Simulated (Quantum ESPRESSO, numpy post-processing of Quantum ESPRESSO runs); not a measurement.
# Elastic energy and volume change of a dilatation centre in zincblende GaN

An impurity that is too large or too small for its site costs strain energy, which limits how much of it dissolves, and it shifts the lattice parameter. I have a numerical energy for such a defect in zincblende GaN, averaged over directions with the full cubic elasticity. Before trusting it I want an isotropic estimate by hand, and I want to know what the anisotropy does. This phase is metastable; GaN usually crystallises as wurtzite.

## What I assume

I replace the defect by a region of volume $\Omega$ that, if cut free, would be longer by the fraction $\delta$ in every direction. I give it the host's elastic constants, because no particular impurity is meant. For $\Omega$ I take the mean volume per atom, which is a convention.

| quantity | symbol | value | unit | origin |
| --- | --- | --- | --- | --- |
| elastic constant C₁₁ | $C_{11}$ | 290.0 | GPa | computed [1] |
| elastic constant C₁₂ | $C_{12}$ | 159.4 | GPa | computed [1] |
| elastic constant C₄₄ | $C_{44}$ | 160.7 | GPa | computed [1] |
| volume assigned to the defect: the mean volume per atom | $\Omega$ | 11.04 | Å³ | from the cell |
| linear misfit of that volume | $\delta$ | 0.03 | – | chosen condition |
| temperature | $T$ | 1200 | K | chosen condition |
| distance from the defect | $r$ | 10 | Å | chosen condition |

[1] Computed: Quantum ESPRESSO runs, post-processed, DFT LDA, scalar-relativistic, plane waves, PseudoDojo norm-conserving pseudopotentials.

Constants: 160.22 GPa per eV/Å³; $k_B$ = 8.6173×10⁻⁵ eV/K.

The elastic constants are computed 0 K values. The starting structure of one or more of the runs came from the Materials Project.

## From force balance to an energy

Let $\theta(\mathbf r)$ be 1 inside the region and 0 outside. In a cubic crystal the misfit acts as a pressure-like stress $3K\delta\,\theta$, and the displacement must balance it:

$$\partial_j\left(C_{ijkl}\,\partial_l u_k-3K\delta\,\theta\,\delta_{ij}\right)=0 .$$

Each Fourier component can be solved separately. With $\mathbf n=\mathbf k/k$ and $\Gamma(\mathbf n)$ the inverse of the matrix $C_{ijkl}n_jn_l$, the relaxed energy is

$$E=\frac12\int\!\frac{d^3k}{(2\pi)^3}\,B(\mathbf n)\,|\theta(\mathbf k)|^2,\qquad B(\mathbf n)=9K\delta^2-(3K\delta)^2\,\mathbf n\cdot\Gamma(\mathbf n)\cdot\mathbf n .$$

Now I make the medium isotropic. Then $\mathbf n\cdot\Gamma\cdot\mathbf n=1/(K+4G/3)$ for every direction, $B$ comes out of the integral, and the integral of $|\theta(\mathbf k)|^2$ gives $\Omega$:

$$E=\frac{6KG\,\delta^2\,\Omega}{K+4G/3}.$$

The shape of the region has dropped out. For $G\to0$ the energy vanishes, as it should in a host that flows out of the way.

## Moduli and energy

$$K=\frac{C_{11}+2C_{12}}{3}=\frac{290.0+2\times159.4}{3}=202.9\ \text{GPa}$$

A cubic crystal has no single shear modulus, so I take both standard averages, Voigt (uniform strain) and Reuss (uniform stress):

$$G_V=\frac{C_{11}-C_{12}+3C_{44}}{5}=\frac{290.0-159.4+3\times160.7}{5}=122.5\ \text{GPa}$$

$$G_R=\frac{5(C_{11}-C_{12})C_{44}}{4C_{44}+3(C_{11}-C_{12})}=\frac{5\times130.6\times160.7}{4\times160.7+3\times130.6}=101.4\ \text{GPa}$$

The Zener ratio, 1 for an isotropic solid, is

$$A=\frac{2C_{44}}{C_{11}-C_{12}}=\frac{2\times160.7}{130.6}=2.46 ,$$

so the anisotropy is strong. Dividing by 160.22 GPa per eV/Å³ turns GPa·Å³ into eV:

$$E_V=\frac{6\times202.9\times122.5\times0.03^2\times11.04}{(202.9+4\times122.5/3)\times160.22}=0.0253\ \text{eV}$$

$$E_R=\frac{6\times202.9\times101.4\times0.03^2\times11.04}{(202.9+4\times101.4/3)\times160.22}=0.0226\ \text{eV}$$

## Volume, displacement, solubility

In a finite crystal with free surfaces the mean stress is zero. With uniform elastic constants the mean elastic strain is then zero too, and only the misfit itself remains:

$$\Delta V=3\delta\,\Omega=3\times0.03\times11.04=0.994\ \text{Å}^3 .$$

This argument never used isotropy, so the anisotropy leaves $\Delta V$ unchanged.

In an infinite medium the surface of the region pushes out only the share $K/(K+4G/3)$ of this volume. The same volume crosses every larger sphere, so $u$ falls as $1/r^2$. At 10 Å, with $G_V$,

$$u=\frac{\Delta V}{4\pi r^2}\,\frac{K}{K+4G_V/3}=\frac{0.994}{4\pi\times10^2}\times\frac{202.9}{202.9+4\times122.5/3}=4.4\times10^{-4}\ \text{Å}.$$

At 1200 K the elastic energy alone multiplies the solubility by

$$f=\exp\left(-\frac{E_V}{k_BT}\right)=\exp\left(-\frac{0.0253}{8.6173\times10^{-5}\times1200}\right)=0.783 .$$

Bonding and charge terms come on top of this.

## Putting the cubic directions back

For a thin plate, $\theta(\mathbf k)$ is concentrated along the plate normal, and the energy is $\tfrac12B(\mathbf n)\Omega$ for that one direction. Along the symmetry axes $\mathbf n\cdot\Gamma\cdot\mathbf n=1/L$, where the longitudinal modulus $L$ is $C_{11}$ for [100], $(C_{11}+C_{12}+2C_{44})/2$ for [110] and $(C_{11}+2C_{12}+4C_{44})/3$ for [111]. For [100],

$$E=\frac{9K\delta^2\Omega}{2}\left(1-\frac{K}{L}\right)=\frac{9\times202.9\times0.03^2\times11.04}{2\times160.22}\left(1-\frac{202.9}{290.0}\right)=0.0170\ \text{eV}.$$

Energy for a thin plate normal to n, ½B(n)Ω, along three directions (from the longitudinal moduli along these directions):

| n | E (eV) |
| --- | --- |
| [100] | 0.0170 |
| [110] | 0.0268 |
| [111] | 0.0291 |

From [100] to [111] the energy rises by roughly 0.012 eV, where an isotropic medium would show no difference. Misfitting material of one kind is cheapest in layers on {100} planes, with the soft direction as their normal.

For a sphere all directions count equally. To repeat the numerical average, build the matrix with diagonal elements $C_{44}+(C_{11}-C_{44})n_i^2$ and off-diagonal elements $(C_{12}+C_{44})n_in_j$, invert it, form $\tfrac12B(\mathbf n)\Omega$, and average over a grid weighted by solid angle, refined until the third figure stands still.

| quantity | estimate | reference | unit | estimate less reference |
| --- | --- | --- | --- | --- |
| energy with the Voigt modulus | 0.0253 | 0.0238 (a) | eV | +0.0015 (+6.3 %) |
| energy with the Reuss modulus | 0.0226 | 0.0238 (a) | eV | −0.0012 (−5.0 %) |

(a) Numerical average of B(n) over all directions with the cubic constants.

## What the comparison tells me

The cubic result lies between my two estimates, and it has to. If I put the isotropic displacement field into the cubic crystal as a trial, the directional average sees the Voigt constants, and a trial displacement can only overestimate the energy. A trial stress field in balance sees the Reuss constants and can only underestimate it. The numerical average therefore passes the check. Anisotropy changes the energy of a compact defect by 5 to 6 %, downward from the Voigt estimate and upward from the Reuss one.

Both sides use the same elastic constants and the same continuum, so this agreement says nothing about a real impurity. There the choice of $\Omega$ matters far more. Putting $\delta=\Delta V/(3\Omega)$ into the energy gives $E\propto(\Delta V)^2/\Omega$: for the same volume change, spreading the misfit over two atomic volumes instead of one halves the energy. Linear elasticity on the scale of one atom is only a rough guide.

## Next calculation

Next I would relax a large supercell containing an actual impurity. The impurity's own stiffness would then enter. In the isotropic formula the region, with modulus $K$, and the surrounding host, with $4G/3$, act as two springs in series, so a stiffer impurity raises the energy and a softer one lowers it. Elastic constants softened by heating to 1200 K would lower it as well. The sign of the chemical term depends on the impurity.

Measured cost of this study's runs, whether or not they are used above (Quantum ESPRESSO's pw.x, LDA, GaN, 2 atoms, cutoff 84 Ry), all on 4 MPI ranks of Arm Neoverse V1, shared host:

| run | k-mesh | runs | wall time |
| --- | --- | --- | --- |
| cell relaxation | 10×10×10 | 1 | 25 s |
| SCF | 8×8×8 | 4 | 4.3 to 8.2 s each |
| bands at fixed density | – | 6 | 1.1 to 1.2 s each |
| relaxation of atoms | 8×8×8 | 2 | 22 s each |

Each time is that of one step. Some steps read the files of earlier runs, which need not all be listed here.

[This study's Quantum ESPRESSO runs used version 7.5.]
